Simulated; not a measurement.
**Collinear magnetic orders of CuCO3**

A self-consistent run ends on one state, which hangs on the start. Several orders of CuCO3 are therefore started and their energies compared.

Program: an electronic-structure code. Level of theory: PBEsol; plane-wave spin-polarised DFT, collinear, default PAW files, self-consistent single point. Results are calculated unless marked as measured.

## 1. Set-up

It takes space group Cm (No. 8, monoclinic). The conventional cell has a = 7.933 Å, b = 4.821 Å, c = 3.092 Å, α = 90.00°, β = 98.99°, γ = 90.00°. Nearest to Cu lie 5 O at 1.98 to 2.22 Å. Nearest to C lie 3 O at 1.24 to 1.33 Å. Nearest to O lie 1 C at 1.33 Å and 2 Cu at 1.98 to 2.05 Å. O has 1 C at 1.24 Å and 1 Cu at 2.22 Å nearest. Farther neighbours and most contacts between anions are not listed.

## 2. Run 1 (ferro +)

A self-consistent run from these starting moments shows which magnetic state they lead to.

All moments start parallel, the simplest order.

Contents of input.yaml:

```yaml
crystal:
  lattice:
    - [3.966388, -2.410504, 0.0]
    - [3.966388, 2.410504, 0.0]
    - [-0.483072, 0.0, 3.053562]
  atoms:
    - { symbol: Cu, position: [0.436546, 0.436546, 0.462106], spin: 1.0 }
    - { symbol: C, position: [0.021464, 0.021464, 0.110588] }
    - { symbol: O, position: [0.70691, 0.171647, 0.977615] }
    - { symbol: O, position: [0.171647, 0.70691, 0.977615] }
    - { symbol: O, position: [0.153434, 0.153434, 0.387078] }
magnetization:
  spin_polarized: true
kpoints:
  mp_grid: { grid: [8, 8, 10] }
hamiltonian:
  xc: pbesol
scf:
  occupations: { method: fermi_dirac, width: 0.1 }
  lower_state_search: "off"
checkpoint:
  write: ground.run
  compress: false
  write_wavefunctions: false
  write_every: 100000
output:
  write_density: true
  write_potential: true
  elf: true
  volumetric_format: npy
```

Launch:

```
dft run input.yaml --threads 4 --pin off --max-ram 8192MiB --backend cpu --events-out ev --progress --plain --runs-dir out
```

Numbers of over 12 decimals in the logs are rounded to 6 here.

The program printed:

```text
Engine: dft, x86_64-unknown-linux-gnu
Pseudopotentials: kind: paw
Pseudopotential: Cu, paw, valence charge 19, recommended cutoff 420 eV (normal), Cu.paw
Pseudopotential: C, paw, valence charge 4, recommended cutoff 420 eV (normal), C.paw
Pseudopotential: O, paw, valence charge 6, recommended cutoff 420 eV (normal), O.paw
Functional definition: PBEsol
  exchange = pbesol_x
  correlation = pbesol_c
Crystal: 5 atoms, lattice volume = 58.390 Å³
Basis set: ecut = 420 eV, 1133 PW (Γ)
Bands: 26, of which v1, the nominal top of the filled ones, is band 21 counted from 1 (20 counted from 0)
Symmetry: 2 space group operations
Space group: Cm (ITA 8), of the structure as read, at distance tolerance 3.9e-5 Å
Magnetic group: BNS 8.32 (UNI 39), of the structure as read, at distance tolerance 3.9e-5 Å
k-points: 186 of 640 (time reversal used)
Non-local potential: Cu, projectors of the file, l = 0: 3, l = 1: 2, l = 2: 3, l = 3: 1
Non-local potential: C, projectors of the file, l = 0: 2, l = 1: 2, l = 2: 1
Non-local potential: O, projectors of the file, l = 0: 2, l = 1: 2, l = 2: 1
PAW form: soft (Blöchl's): semilocal exchange-correlation on the pseudo side does not see the compensation charge
PAW frozen core: Cu, regenerated for the run's functional, and the local potential with it (the file was generated under x = pbe(κ = 0.804, μ = 0.219515), c = pbe(β = 0.066725))
PAW frozen core: C, regenerated for the run's functional, and the local potential with it (the file was generated under x = pbe(κ = 0.804, μ = 0.219515), c = pbe(β = 0.066725))
PAW frozen core: O, regenerated for the run's functional, and the local potential with it (the file was generated under x = pbe(κ = 0.804, μ = 0.219515), c = pbe(β = 0.066725))
PAW one-centre angular grid: Cu, 590 points (default); XC on 64 Gauss nodes
PAW one-centre angular grid: C, 110 points (default); XC on 64 Gauss nodes
PAW one-centre angular grid: O, 110 points (default); XC on 64 Gauss nodes
Initial density: superposition of atomic densities (chi_scale 0.1, normalization cell, long waves kept (reshape's long-wave potential 0.08 eV rms))
Starting moments: Σ|m| = 1 μB on 1 of 5 sites
Initial wavefunctions: pseudopotential atomic-orbital guess
Functional: x = pbesol(κ = 0.804, μ = 0.123457), c = pbesol(β = 0.046)
SCF iter   1: F=—  HF=-8516.914839 eV  |F-HF|=—  |Δ(HF+E_count)|=         —  Δρ=1.33e-1 (↑3.34e-2 ↓1.33e-1)  dr2=1.20e1  dr2_m=1.96e0  M=0.126 μB ∫|m|=0.152 μB  β_m=0.30  ethr=3.10e-3  ⟨swp⟩=5.7  Hψ=41596  notcnv=0
preconditioner: auto → none  [metal: Δε(μ)=0.002 eV  Ē_g=15.198 eV  σ=0.100 eV  W_gap=0.01  n_scr=14 (ndim 8)  ℏωp=27.9 eV  f_vac=0.165  D(μ)=3.64/eV (n_scr^D=40)  sad-step TF]
SCF iter   2: F=—  HF=-8515.261147 eV  |F-HF|=—  |Δ(HF+E_count)|=    1.65e0  Δρ=4.66e-2 (↑4.66e-2 ↓4.07e-2)  dr2=1.74e0  dr2_m=3.98e-1  M=0.388 μB ∫|m|=0.410 μB  β_m=0.30  ethr=3.10e-3  ⟨swp⟩=3.0  Hψ=22842  notcnv=0  defer=372
SCF iter   3: F=—  HF=-8514.810305 eV  |F-HF|=—  |Δ(HF+E_count)|=   4.51e-1  Δρ=3.12e-2 (↑2.55e-2 ↓3.12e-2)  dr2=4.45e-1  dr2_m=2.24e-1  M=0.391 μB ∫|m|=0.409 μB  β_m=0.30  ethr=3.10e-3  ⟨swp⟩=2.1  Hψ=17989  notcnv=0  defer=372
SCF iter   4: F=—  HF=-8514.811056 eV  |F-HF|=—  |Δ(HF+E_count)|=   7.51e-4  Δρ=1.87e-2 (↑1.87e-2 ↓1.45e-2)  dr2=9.77e-2  dr2_m=7.15e-2  M=0.435 μB ∫|m|=0.451 μB  β_m=0.30  ethr=1.08e-3  ⟨swp⟩=2.1  Hψ=13047  notcnv=0  defer=372
SCF iter   5: F=—  HF=-8514.903866 eV  |F-HF|=—  |Δ(HF+E_count)|=   9.28e-2  Δρ=1.07e-2 (↑1.07e-2 ↓5.14e-3)  dr2=5.13e-2  dr2_m=1.86e-2  M=0.485 μB ∫|m|=0.499 μB  β_m=1.00  ethr=2.38e-4  ⟨swp⟩=2.1  Hψ=20368  notcnv=0  defer=371
SCF iter   6: F=—  HF=-8514.924542 eV  |F-HF|=—  |Δ(HF+E_count)|=   2.07e-2  Δρ=5.00e-3 (↑2.96e-3 ↓5.00e-3)  dr2=2.47e-2  dr2_m=1.17e-3  M=0.516 μB ∫|m|=0.537 μB  β_m=1.00  ethr=1.25e-4  ⟨swp⟩=1.0  Hψ=9378  notcnv=0  defer=371
SCF iter   7: F=—  HF=-8514.928499 eV  |F-HF|=—  |Δ(HF+E_count)|=   3.96e-3  Δρ=2.33e-3 (↑1.17e-3 ↓2.33e-3)  dr2=4.66e-3  dr2_m=3.97e-4  M=0.537 μB ∫|m|=0.560 μB  β_m=1.00  ethr=6.03e-5  ⟨swp⟩=1.1  Hψ=9320  notcnv=0  defer=371
SCF iter   8: F=—  HF=-8514.929193 eV  |F-HF|=—  |Δ(HF+E_count)|=   6.94e-4  Δρ=8.78e-4 (↑8.78e-4 ↓7.61e-4)  dr2=5.81e-4  dr2_m=1.04e-4  M=0.550 μB ∫|m|=0.574 μB  β_m=1.00  ethr=1.14e-5  ⟨swp⟩=2.4  Hψ=14492  notcnv=0  defer=371
SCF iter   9: F=—  HF=-8514.930480 eV  |F-HF|=—  |Δ(HF+E_count)|=   1.29e-3  Δρ=9.98e-4 (↑9.01e-4 ↓9.98e-4)  dr2=1.03e-4  dr2_m=4.56e-4  M=0.568 μB ∫|m|=0.592 μB  β_m=1.00  ethr=1.42e-6  ⟨swp⟩=2.1  Hψ=14153  notcnv=0  defer=371
SCF iter  10: F=—  HF=-8514.931167 eV  |F-HF|=—  |Δ(HF+E_count)|=   6.87e-4  Δρ=7.28e-4 (↑7.28e-4 ↓6.08e-4)  dr2=2.27e-5  dr2_m=2.30e-4  M=0.582 μB ∫|m|=0.607 μB  β_m=1.00  ethr=2.52e-7  ⟨swp⟩=2.0  Hψ=16974  notcnv=0  defer=371
[...]
spin-set hold released at iteration 14 (site moments contracting): the magnetisation degrees of freedom join the quasi-Newton model from the next iteration; the mixer history was flushed
[...]
SCF iter  17: F=—  HF=-8514.934900 eV  |F-HF|=—  |Δ(HF+E_count)|=   1.01e-3  Δρ=3.23e-3 (↑8.55e-4 ↓3.23e-3)  dr2=3.73e-3  dr2_m=1.85e-3  M=0.681 μB ∫|m|=0.710 μB  β_m=0.11  ethr=1.69e-8  ⟨swp⟩=3.0  Hψ=22024  notcnv=0  defer=372  recentre
SCF iter  18: F=—  HF=-8514.933801 eV  |F-HF|=—  |Δ(HF+E_count)|=   1.10e-3  Δρ=5.53e-4 (↑5.53e-4 ↓3.48e-4)  dr2=9.31e-5  dr2_m=9.09e-5  M=0.659 μB ∫|m|=0.688 μB  β_m=0.13  ethr=1.69e-8  ⟨swp⟩=3.1  Hψ=22884  notcnv=0  defer=372
SCF iter  19: F=—  HF=-8514.934423 eV  |F-HF|=—  |Δ(HF+E_count)|=   6.21e-4  Δρ=2.31e-4 (↑2.31e-4 ↓2.19e-4)  dr2=4.87e-5  dr2_m=1.45e-5  M=0.685 μB ∫|m|=0.715 μB  β_m=0.33  ethr=1.69e-8  ⟨swp⟩=3.1  Hψ=22314  notcnv=0  defer=372
SCF iter  20: F=—  HF=-8514.935069 eV  |F-HF|=—  |Δ(HF+E_count)|=   6.46e-4  Δρ=3.68e-4 (↑3.68e-4 ↓3.29e-4)  dr2=2.15e-6  dr2_m=6.44e-5  M=0.751 μB ∫|m|=0.786 μB  β_m=0.38  ethr=1.69e-8  ⟨swp⟩=3.2  Hψ=23137  notcnv=0  defer=372
SCF iter  21: F=—  HF=-8514.935097 eV  |F-HF|=—  |Δ(HF+E_count)|=   2.78e-5  Δρ=8.41e-5 (↑6.19e-5 ↓8.41e-5)  dr2=7.90e-7  dr2_m=2.65e-6  M=0.739 μB ∫|m|=0.774 μB  β_m=0.67  ethr=5.25e-9  ⟨swp⟩=3.1  Hψ=20087  notcnv=0  defer=372
SCF iter  22: F=—  HF=-8514.935098 eV  |F-HF|=—  |Δ(HF+E_count)|=   1.44e-6  Δρ=3.99e-5 (↑3.69e-5 ↓3.99e-5)  dr2=5.77e-7  dr2_m=5.99e-7  M=0.740 μB ∫|m|=0.775 μB  β_m=0.84  ethr=1.93e-9  ⟨swp⟩=2.0  Hψ=15794  notcnv=0  defer=372
SCF iter  23: F=—  HF=-8514.935098 eV  |F-HF|=—  |Δ(HF+E_count)|=   1.32e-7  Δρ=3.79e-5 (↑3.79e-5 ↓3.53e-5)  dr2=7.16e-7  dr2_m=5.30e-7  M=0.741 μB ∫|m|=0.776 μB  β_m=0.63  ethr=1.41e-9  ⟨swp⟩=2.4  Hψ=17357  notcnv=0  defer=372
iter 24 did not close the SCF: its close was put off for a magnetic moment that had not settled (scf_convergence_deferred on its scf_iter line)
SCF iter  24: F=-8514.935098 eV  HF=-8514.935098 eV  |F-HF|=5.91e-9  |Δ(HF+E_count)|=   8.07e-8  Δρ=6.58e-6 (↑6.58e-6 ↓3.00e-6)  dr2=8.05e-9  dr2_m=1.12e-8  M=0.740 μB ∫|m|=0.775 μB  β_m=0.64  ethr=2.44e-10  ⟨swp⟩=7.6  Hψ=35313  notcnv=0
SCF iter  25: F=-8514.935098 eV  HF=-8514.935098 eV  |F-HF|=8.73e-11  |Δ(HF+E_count)|=   5.61e-9  Δρ=1.21e-6 (↑1.21e-6 ↓1.20e-6)  dr2=3.67e-10  dr2_m=6.81e-10  M=0.740 μB ∫|m|=0.775 μB  ethr=1.96e-11  ⟨swp⟩=1.0  Hψ=28219  notcnv=0
SCF 1 converged in 25 iterations: F = -8514.935098 eV  dr2 = 3.67e-10
  greatest PAW one-centre occupation: 1.000 electrons in one spin orbital (limit 2), on the Cu atom at site 0 (counted from 0), in its partial waves of l = 0
SCF converged after 25 iterations
Magnetization: 0.7400 μB (20.8700 up, 20.1300 down)
Absolute magnetization: 0.7722 μB (∫|ρ↑−ρ↓|, with the PAW one-centre terms)
Spin contamination: 0.0075 ħ² per cell (⟨S²⟩ above its minimum at these occupations)
Per-site moments (μB) at R_I (Å): [(0.470937, 0.816588), (9.083379584156932e-5, 0.513056), (0.076632, 0.548059), (0.076632, 0.548059), (0.025974, 0.513056)]
Free energy (F): -8514.935098 eV
Harris-Foulkes:  -8514.935098 eV  (|F-HF|=8.73e-11)
Internal energy: -8514.874135 eV  (E = F + TS)
E sigma→0 (E₀):  -8514.904617 eV
Entropy (-TS):   -0.060963 eV (-12.193 meV/atom)
Fermi energy:    4.697271 eV
--- Per-component energies (eV) ---
  E_band       = -666.655621
  E_kinetic    = 907.681209
  E_local      = -7394.502214  (includes V_loc(G=0)·N_el)
  E_nonlocal   = 569.245987
  E_hartree    = 3132.585974
  E_xc         = -349.026208
  E_vxc        = -446.804560  (∫ρ·V_xc dr)
  E_paw        = -2181.545476  (= ΣΔE_a)
  E_vpaw       = -567.454828  (= ΣTr[D̂ρ^β])
  E_aug_tail   = 0.007682  (compensation charges beyond the density's cutoff)
  E_ewald      = -3199.654255
  E_core_change = 0.333166  (= ΣΔE_core)
  E_smearing   = -0.060963  (= −TS)
  E_closure    = -0.000000  (closes the sum)
  Σ components = -8514.935098   (vs F -8514.935098, Δ=0.00e0)
--- Band table (eV; the first three rows and the last of 372) ---
  k-point 0 ↑: bands = [... 17 lower, 3.4979, 3.5780, 4.1975, 4.9070, 8.5324, 9.0544, 12.3595, 15.0083, ... 1 higher]
  k-point 1 ↑: bands = [... 17 lower, 3.4819, 3.5377, 4.1416, 4.8116, 8.5837, 9.4297, 12.5152, 15.3012, ... 1 higher]
  k-point 2 ↑: bands = [... 17 lower, 3.4176, 3.4571, 3.9951, 4.6259, 8.9120, 10.1723, 12.9505, 15.1254, ... 1 higher]
  k-point 185 ↓: bands = [... 17 lower, 3.7976, 3.9935, 4.4305, 5.2705, 8.4457, 11.8007, 13.4816, 14.9315, ... 1 higher]
```

The job ended after 29 s (4 threads of Intel Xeon 6975P-C (Granite Rapids), shared host; peak memory 0.87 GiB; 93 s of CPU time).

Site moment by atom:

```csv
atom,site moment (μB)
Cu1,0.471
C2,0.000
O3,0.077
O4,0.077
O5,0.026
```

The run ends ferromagnetic, with moments up to 0.471 μB.

Spin density in the ac plane of the conventional cell at fractional y = 0.000, with atoms of Cu and C and O within 0.2 Å of it.

Ten even steps from '0' (0.0 e/Å³) to '9' (1.2 e/Å³), each cell a mean:
```
0000000000000000000000
0000000000000000000000
0000000000000000000000
0000000007500000000000
0000000019600000000000
0000000001000000000000
0000000000000000000000
0000000000000000000000
```
Columns run along a (7.9 Å), rows up along c (3.1 Å), edges of the conventional cell, whose origin can differ from the input's. Atoms in or near the plane, at fractional coordinates: Cu at (0.44, 0.46), C at (0.02, 0.11), O at (0.15, 0.39).

Valence density in the ac plane of the conventional cell at fractional y = 0.000, with atoms of Cu and C and O within 0.2 Å of it. It is the smooth field of the valence electrons, not physical close to the nuclei.

Ten steps, logarithmic in the rise over the least value, from '_' (0 e/Å³) to '@' (43 e/Å³), each cell a mean:
```
::..____________________________________..::
__________________....______________________
____........____::++++--____________________
__..--====::..::**@@@@++..__________________
..::++**++--..::##@@@@==..__________________
::--++++==::....==**++::__________________..
--------::______......__________________..::
----::..________________________________..--
```
Columns run along a (7.9 Å), rows up along c (3.1 Å), edges of the conventional cell, whose origin can differ from the input's. Atoms in or near the plane, at fractional coordinates: Cu at (0.44, 0.46), C at (0.02, 0.11), O at (0.15, 0.39).

ELF in the ac plane of the conventional cell at fractional y = 0.000, with atoms of Cu and C and O within 0.2 Å of it. It is the smooth field of the valence electrons, not physical close to the nuclei.

Values, 5 rows by 16 columns, each cell a mean:
```
0.40 0.32 0.12 0.05 0.02 0.03 0.06 0.07 0.07 0.05 0.02 0.00 0.02 0.04 0.10 0.29
0.08 0.28 0.58 0.58 0.19 0.09 0.21 0.27 0.17 0.12 0.05 0.00 0.01 0.02 0.03 0.05
0.40 0.70 0.63 0.79 0.40 0.17 0.56 0.71 0.27 0.15 0.06 0.01 0.00 0.01 0.02 0.11
0.54 0.76 0.58 0.74 0.32 0.14 0.30 0.29 0.15 0.09 0.03 0.00 0.00 0.02 0.14 0.43
0.16 0.61 0.60 0.35 0.08 0.06 0.08 0.08 0.07 0.04 0.01 0.00 0.01 0.04 0.19 0.40
```
Columns run along a (7.9 Å), rows up along c (3.1 Å), edges of the conventional cell, whose origin can differ from the input's. Atoms in or near the plane, at fractional coordinates: Cu at (0.44, 0.46), C at (0.02, 0.11), O at (0.15, 0.39).

## 3. Order 2, typed as antiferro q=(0,0,1/2) +−

Wavevectors q are in fractions of the reciprocal vectors of the first cell as typed.

Opposed moments come next; the k mesh has the same density, so that energies compare.

The cell is doubled to 10 atoms to hold this order.

input.yaml, the sections that differ from step 2:

```yaml
crystal:
  lattice:
    - [3.966388, -2.410504, 0.0]
    - [3.966388, 2.410504, 0.0]
    - [-0.966144, 0.0, 6.107124]
  atoms:
    - { symbol: Cu, position: [0.436546, 0.436546, 0.231053], spin: 1.0 }
    - { symbol: Cu, position: [0.436546, 0.436546, 0.731053], spin: -1.0 }
    - { symbol: C, position: [0.021464, 0.021464, 0.055294] }
    - { symbol: C, position: [0.021464, 0.021464, 0.555294] }
    - { symbol: O, position: [0.70691, 0.171647, 0.4888075] }
    - { symbol: O, position: [0.70691, 0.171647, 0.9888075] }
    - { symbol: O, position: [0.171647, 0.70691, 0.4888075] }
    - { symbol: O, position: [0.171647, 0.70691, 0.9888075] }
    - { symbol: O, position: [0.153434, 0.153434, 0.193539] }
    - { symbol: O, position: [0.153434, 0.153434, 0.693539] }
kpoints:
  mp_grid: { grid: [8, 8, 5] }
# magnetization, hamiltonian, scf, checkpoint: as in step 2
# output: removed
```

The program printed:

```text
[...]
Crystal: 10 atoms, lattice volume = 116.780 Å³
Basis set: ecut = 420 eV, 2261 PW (Γ)
Bands: 52, of which v1, the nominal top of the filled ones, is band 41 counted from 1 (40 counted from 0)
Symmetry: 2 space group operations
[...]
k-points: 93 of 320 (time reversal used)
[...]
Starting moments: Σ|m| = 2 μB on 2 of 10 sites
Starting magnetic order: antiferromagnet; a translation exchanges its spin sublattices: spin-degenerate at every k-point
[...]
the translation (0, 0, 0.5) carries every atom to within crystal.symmetry.tolerance of an atom of its element with the starting moment reversed, but both spin channels are solved: the dense FFT box has an odd point count along it
SCF iter   1: F=—  HF=-17033.828407 eV  |F-HF|=—  |Δ(HF+E_count)|=         —  Δρ=9.70e-2 (↑9.70e-2 ↓9.70e-2)  dr2=2.40e1  dr2_m=3.97e0  M=0.000 μB ∫|m|=0.230 μB  β_m=0.30  ethr=3.10e-3  ⟨swp⟩=6.0  Hψ=37575  notcnv=0  defer=300
[...]
SCF iter  32: F=-17029.859644 eV  HF=-17029.859644 eV  |F-HF|=4.86e-9  |Δ(HF+E_count)|=  1.16e-10  Δρ=1.78e-6 (↑1.78e-6 ↓1.55e-6)  dr2=5.81e-9  dr2_m=1.57e-9  M=0.000 μB ∫|m|=1.259 μB  ethr=1.84e-11  ⟨swp⟩=1.0  Hψ=24118  notcnv=0
SCF 1 converged in 32 iterations: F = -17029.859644 eV  dr2 = 5.81e-9
[...]
SCF converged after 32 iterations
Magnetization: 0.0001 μB (41.0000 up, 41.0000 down)
Absolute magnetization: 1.2548 μB (∫|ρ↑−ρ↓|, with the PAW one-centre terms)
[...]
Per-site moments (μB) at R_I (Å): [(0.451050, 0.816588), (-0.451017, 0.816588), (-0.00191377, 0.513056), (0.00191332, 0.513056), (-0.027570, 0.548059), (0.027579, 0.548059), (-0.027570, 0.548059), (0.027579, 0.548059), (-0.00611583, 0.513056), (0.0061187, 0.513056)]
Free energy (F): -17029.859644 eV
[...]
Internal energy: -17029.724217 eV  (E = F + TS)
E sigma→0 (E₀):  -17029.791930 eV
Entropy (-TS):   -0.135427 eV (-13.543 meV/atom)
Fermi energy:    4.684706 eV
[...]
```

The job ended after 51 s (4 threads; peak memory 1.1 GiB).

Site moment by atom:

```csv
atom,site moment (μB)
Cu1,0.451
Cu2,-0.451
C3,-0.002
C4,0.002
O5,-0.028
O6,0.028
O7,-0.028
O8,0.028
O9,-0.006
O10,0.006
```

The run ends antiferromagnetic, with moments up to 0.451 μB, 1.06 meV an atom above the first run in free energy.

[end of part 1 of 2]

[Logs and program files are shortened in this print: banners, set-up blocks, solver, clock and traceback lines can be left out without a mark of their own.]

[Logs are printed without paths, hosts, clocks, repeated set-up lines and the standing remarks that a program may print on its own settings, such as how far it seeks lower states.]

[Hosts, paths, dates, database ids (printed as entryN), source tags and the programs' standing remarks are cut or masked in the printed files.]

[Where a cell is said to come from a database of computed structures, the database is the Materials Project.]
